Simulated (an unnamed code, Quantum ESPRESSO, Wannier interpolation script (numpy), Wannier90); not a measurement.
# SnSb: spin Hall conductivity from Wannier functions

Wanted: a Wannier model of SnSb with spin–orbit coupling and its spin Hall conductivity.

Calculated with the unnamed code; PBE, plane waves, spinors with spin–orbit coupling; Wannier interpolation.

Report form: the programs' logs are mostly left out.

## 1. The starting structure

It takes space group R3m (No. 160, trigonal). The conventional cell has a = 5.091 Å, b = 5.091 Å, c = 10.127 Å, α = 90.00°, β = 90.00°, γ = 120.00°. Sn has 4 Sb at 2.90 to 2.98 Å nearest. Sb has 4 Sn at 2.90 to 2.98 Å nearest. Farther neighbours are not listed.

The cell is taken from the Materials Project. The cell comes from a database of computed structures and need not be a phase that has been made.

## 2. The state with spin–orbit coupling

A spin Hall current needs spin–orbit coupling here, so the states are spinors from the start. The run fixes the density and the energy scale for the windows of the Wannier step. A path through the zone is solved too, as a test for the model.

The input, input.yaml:

```yaml
crystal:
  lattice:
    - [2.545605643, 1.4697061032, 3.375765565]
    - [-2.545605643, 1.4697061032, 3.375765565]
    - [0.0, -2.9394122065, 3.375765565]
  atoms:
    - { symbol: Sn, position: [0.35674, 0.35674, 0.35674] }
    - { symbol: Sb, position: [0.64326, 0.64326, 0.64326] }
kpoints:
  mp_grid: { grid: [5, 5, 5] }
  band_path:
    path:
      - [0.0, 0.0, 0.0]
      - [0.5, 0.5, 0.5]
      - [0.7069688056, 0.2930311944, 0.5]
      - [0.5, -0.2930311944, 0.2930311944]
      - [0.5, 0.0, 0.0]
      - [0.0, 0.0, 0.0]
    npoints: 15
scf:
  occupations: { method: fermi_dirac, width: 0.05 }
  n_extra_bands: 9
  max_iter: 120
hamiltonian:
  xc: pbe
magnetization:
  noncollinear: true
  spin_orbit: true
output:
  write_bands: true
  eigenvalues: true
checkpoint:
  write: ck
```

The run is started by

```console
$ dft run input.yaml --threads 2 --pin off --max-ram 6144MiB --backend cpu --events-out ev --progress --plain --runs-dir out
```

Run time: 17 s. Hardware: 2 threads of Arm Neoverse V2, shared host; peak memory 0.54 GiB.

Read from the output:

| Property | Result |
| --- | --- |
| Fermi energy | 6.971 eV |

The run, held to time reversal, converged; its Fermi energy lies at 6.97 eV on this program's zero.

## 3. Overlaps and projections

Hall sums need up to millions of k-points, far too many to solve directly. Wannier functions carry the Hamiltonian from a coarse mesh to any point. States in the frozen window are kept exactly on the mesh, and the wide outer window gives the s and p orbitals states to project on.

Trial orbitals: Sn 5s, Sn 5p, Sb 5s and Sb 5p (16 spinor functions). The windows are counted from the Fermi energy of the run before: outer to 10.8 eV above it, frozen to 1.8 eV.

input.yaml, the sections that differ from step 2:

```yaml
kpoints:
  mp_grid: { grid: [5, 5, 5] }
checkpoint:
  read: ck
output:
  wannier:
    kmesh: [4, 4, 4]
    projections:
      - { species: Sn, l: s, shell: 5 }
      - { species: Sn, l: p, shell: 5 }
      - { species: Sb, l: s, shell: 5 }
      - { species: Sb, l: p, shell: 5 }
    seedname: w
    disentanglement: { window: [-4.3, 17.79], frozen_window: [-4.3, 8.77] }
# crystal, scf, hamiltonian, magnetization: as in step 2
```

Run time: 27 s. Hardware: 2 threads; peak memory 0.63 GiB; 52 s of CPU time.

The run warns that some states missed the solver's threshold; the test on the path below shows whether that reached the model.

The run wrote the overlaps, projections and energies for the next step.

## 4. Sums over the zone

The spin Berry curvature peaks sharply where spin–orbit coupling splits states near the Fermi energy, so the sum is repeated on finer meshes, and a temperature smooths the occupation step.

A script picks the subspace from the projections, lowers the spread by a short descent, and takes spin and orbital operators from the orthonormalised projections. Pairs of states closer than 0.02 eV are damped in the spin and orbital sums (the key broadening serves the optics alone). Meshes are rounded to multiples of the Wannier mesh, and the results are averaged over the point group, which imposes its zeros and equalities. The tops of the windows are set anew from the energies on the Wannier mesh. 

The input, berry.in:

```
seed = w
model = projections
fermi_energy = 6.97134
temperature = 100
threads = 2
electrons = 9
meshes = 24 24 24  52 52 52  76 76 76
reduce_mesh = true
outer_window = -4.3 17.34
frozen_window = -4.3 9.41
subspace_iterations = 15
spread_steps = 150
start = atomic
broadening = 0.1
plane = -0.5 -0.0 -0.5  1 0 0  0 0 1
plane_points = 61
node_window = 0.2
node_mesh = 14
bands_file = bands.tsv
path = 0 0 0  0.5 0.5 0.5  0.70696881 0.29303119 0.5  0.5 -0.29303119 0.29303119  0.5 -0 -0  0 0 0
check_window = 1.5
```

The run is started by

```console
$ python berry.py berry.in
```

Wall time 18 s (2 threads); peak memory 0.15 GiB.

Counting electrons on the dense mesh moves the Fermi energy by -120 meV from the typed one; the mesh and smearing of the self-consistent run and the miss of the model all enter. All sums of the script use the moved value.

The model follows the run's bands within 1.5 eV of the Fermi energy to 49 meV r.m.s. and 178 meV at worst, inside the 50 and 400 meV that were set as limits.

Wannier model against the run's bands. The electronic bands at the labelled points (eV, zero at the Fermi level of the self-consistent run; # counts the bands kept):

| point | #5 | #6 | #7 | #8 | #9 | #10 | #11 | #12 |
| --- | --- | --- | --- | --- | --- | --- | --- | --- |
| Γ | -1.23 | -1.23 | -0.33 | -0.33 | 1.08 | 1.08 | 1.44 | 1.44 |
| 0.47 of the way | -1.89 | -1.88 | -1.48 | -1.48 | 1.77 | 1.77 | 2.08 | 2.08 |
| T | -2.71 | -2.71 | -2.36 | -2.36 | 1.58 | 1.58 | 1.82 | 1.82 |
| 0.47 of the way | -2.75 | -2.70 | -1.49 | -1.44 | 1.39 | 1.41 | 2.47 | 2.49 |
| H2 | -3.26 | -3.25 | -0.04 | 0.05 | 1.64 | 1.68 | 3.86 | 4.03 |
| 0.47 of the way | -2.14 | -2.12 | 0.32 | 0.42 | 1.10 | 1.12 | 3.24 | 3.30 |
| H0 | -3.27 | -3.26 | 0.00 | 0.10 | 1.67 | 1.71 | 3.87 | 4.04 |
| 0.47 of the way | -2.49 | -2.44 | 1.29 | 1.71 | 1.98 | 2.34 | 2.59 | 2.66 |
| L | -1.25 | -1.25 | -0.91 | -0.91 | 2.44 | 2.44 | 3.20 | 3.20 |
| 0.47 of the way | -1.22 | -1.13 | -0.69 | -0.58 | 1.98 | 2.00 | 2.30 | 2.30 |
| Γ | -1.23 | -1.23 | -0.33 | -0.33 | 1.08 | 1.08 | 1.44 | 1.44 |

The same for DFT:

| point | #5 | #6 | #7 | #8 | #9 | #10 | #11 | #12 |
| --- | --- | --- | --- | --- | --- | --- | --- | --- |
| Γ | -1.23 | -1.23 | -0.33 | -0.33 | 1.08 | 1.08 | 1.44 | 1.44 |
| T | -2.71 | -2.71 | -2.36 | -2.36 | 1.58 | 1.58 | 1.81 | 1.81 |
| H2 | -3.34 | -3.32 | 0.02 | 0.13 | 1.72 | 1.76 | 3.68 | 3.85 |
| H0 | -3.34 | -3.32 | 0.02 | 0.13 | 1.72 | 1.76 | 3.68 | 3.85 |
| L | -1.25 | -1.25 | -0.91 | -0.91 | 2.44 | 2.44 | 2.88 | 2.88 |
| Γ | -1.23 | -1.23 | -0.33 | -0.33 | 1.08 | 1.08 | 1.44 | 1.44 |

On the meshes from coarse to fine the spin Hall component y:zx at 100 K reads 178, 194 and 172 (hbar/e) S/cm. The last step changes it by about 12 %, so the sum is not converged.

T = 100 K, mesh [76, 76, 76]. Spin Hall conductivity against shift of the Fermi energy, zero at the neutral filling; values in (hbar/e) S/cm:

| shift of the Fermi energy (eV) | z:xy | x:yz | y:zx |
| --- | --- | --- | --- |
| -1.50 | 366 | 226 | 322 |
| -1.40 | 380 | 181 | 292 |
| -1.35 | 367 | 164 | 272 |
| -1.25 | 353 | 141 | 211 |
| -1.20 | 338 | 129 | 188 |
| -1.10 | 225 | 111 | 181 |
| -1.00 | 49.8 | 139 | 219 |
| -0.95 | 82.8 | 138 | 208 |
| -0.85 | 89.2 | 131 | 175 |
| -0.75 | 10.3 | 136 | 176 |
| -0.70 | -14.7 | 172 | 226 |
| -0.60 | -22.8 | 233 | 257 |
| -0.55 | -49.7 | 245 | 245 |
| -0.45 | -110 | 228 | 228 |
| -0.35 | -111 | 198 | 206 |
| -0.30 | -110 | 134 | 201 |
| -0.20 | -80.5 | 108 | 197 |
| -0.10 | -19.7 | 100 | 208 |
| -0.05 | -18.3 | 64.9 | 195 |
| 0.00 | 6.8 | 76.6 | 172 |
| 0.05 | -0.5 | 34.3 | 164 |
| 0.10 | 17.8 | 39.7 | 144 |
| 0.20 | 36 | 15.8 | 116 |
| 0.30 | 61.1 | -0.2 | 94.1 |
| 0.35 | 76 | -3.7 | 82.4 |
| 0.45 | 104 | -4.4 | 65 |
| 0.55 | 144 | -6.3 | 60.8 |
| 0.60 | 163 | -7.3 | 58.7 |
| 0.70 | 199 | -1.9 | 53 |
| 0.75 | 216 | -5.8 | 50.6 |
| 0.85 | 251 | -12.2 | 44.6 |
| 0.95 | 288 | -19.6 | 40.7 |
| 1.00 | 306 | -17.8 | 38.9 |
| 1.10 | 328 | 4.2 | 38.2 |
| 1.20 | 314 | 51.6 | 46.6 |
| 1.25 | 286 | 61.7 | 1.4 |
| 1.35 | 271 | 64 | -93.7 |
| 1.40 | 258 | 56.2 | -103 |
| 1.50 | 218 | 33.9 | -128 |

Sign(Ω) log10(1 + |Ω|/Å²), Ω along z of the filled states over k along [1.0, 0.0, 0.0] and k along [0.0, 0.0, 1.0].

Ten even steps from '0' (-1.31) to '9' (1.31), each cell a mean:
```
444334444433455446655555565554
443344444333455556655556555544
334444433333344556555565554444
444444333332144556655654444433
444433333322144556655644444334
443333332221044555555644433444
333333322110234555556533444444
333332221100334555555554444443
222222110013334555555443333332
444443223333344544454444444444
444444444444445444555555444444
555555444444555455555555555555
555555555545554556666677655555
766666655444444566689988777777
655555544444444566998877766666
555555664344444567988776666666
555665553444444559877766666655
566555553443344558776666665555
665555543443344558766666555555
555544434444344556666665555566
554444344443344445666555556655
544434444443355445665555566555
```
Columns: k along [1.0, 0.0, 0.0] from -0.5 to 0.5; rows upwards: k along [0.0, 0.0, 1.0] from -0.5 to 0.5.

Touching points found near the Fermi energy:

| k1 | k2 | k3 | lower band of the model | E - EF (eV) | Chern number (0: line or unresolved) |
| --- | --- | --- | --- | --- | --- |
| -0.2725 | -0.2725 | -0.0518 | 9 | -0.163 | 0 |

Lorentzian half width 0.1 eV; sound only where both levels lie in the frozen window. Interband conductivity against photon energy:

| photon energy (eV) | Re xx = Re yy (S/cm) | Re zz (S/cm) |
| --- | --- | --- |
| 0.0000 | 245 | 238 |
| 0.2500 | 212 | 204 |
| 0.5000 | 223 | 211 |
| 0.7500 | 295 | 264 |
| 1.0000 | 606 | 463 |
| 1.2500 | 1449 | 1094 |
| 1.5000 | 2209 | 2060 |
| 1.7500 | 3047 | 2850 |
| 2.0000 | 4315 | 2979 |
| 2.2500 | 5971 | 3982 |
| 2.5000 | 7602 | 5624 |
| 2.7500 | 7467 | 6674 |
| 3.0000 | 6219 | 7869 |
| 3.2500 | 6270 | 10051 |
| 3.5000 | 6285 | 9638 |
| 3.7500 | 5684 | 8800 |
| 4.0000 | 4899 | 7525 |
| 4.2500 | 4477 | 5335 |
| 4.5000 | 3902 | 4366 |
| 4.7500 | 3479 | 4123 |
| 5.0000 | 3045 | 4105 |
| 5.2500 | 2500 | 3759 |
| 5.5000 | 2094 | 3132 |
| 5.7500 | 1881 | 2599 |
| 6.0000 | 1768 | 2182 |

## 5. Outcome

```yaml
spin_hall_conductivity_y_zx_spin_current_field_at_100_k: 172 (hbar/e) S/cm
wannier_functions: 16, miss along the path 49 meV r.m.s. near the Fermi energy
```

What this shows: The spin Hall conductivity y:zx is 172 (hbar/e) S/cm (in doubt, see below). Within ±1.0 eV this spin Hall component is largest in size, about 257, with the Fermi energy shifted by -0.60 eV; away from zero shift the mesh wasn't checked. In doubt: the spin Hall value (not converged in the mesh; on the coarsest mesh the averaging over the point group removed a part that isn't small against it). The curvature on the map reaches about 45 Å². Only the intrinsic part is computed; wherever there are carriers, scattering adds side-jump and skew parts of either sign. The cell comes from a database of computed structures and need not be a phase that has been made.

[Logs and program files are shortened in this print: banners, set-up blocks, solver, clock and traceback lines can be left out without a mark of their own.]

[Logs are printed without paths, hosts, clocks, repeated set-up lines and the standing remarks that a program may print on its own settings, such as how far it seeks lower states.]

[Hosts, paths, dates, database ids (printed as entryN), source tags and the programs' standing remarks are cut or masked in the printed files.]

[Where a cell is said to come from a database of computed structures, the database is the Materials Project.]

[Lattice constants of own cells that a recipe calls measured were typed without a cited source.]

[This study's Quantum ESPRESSO runs used version 7.5.]
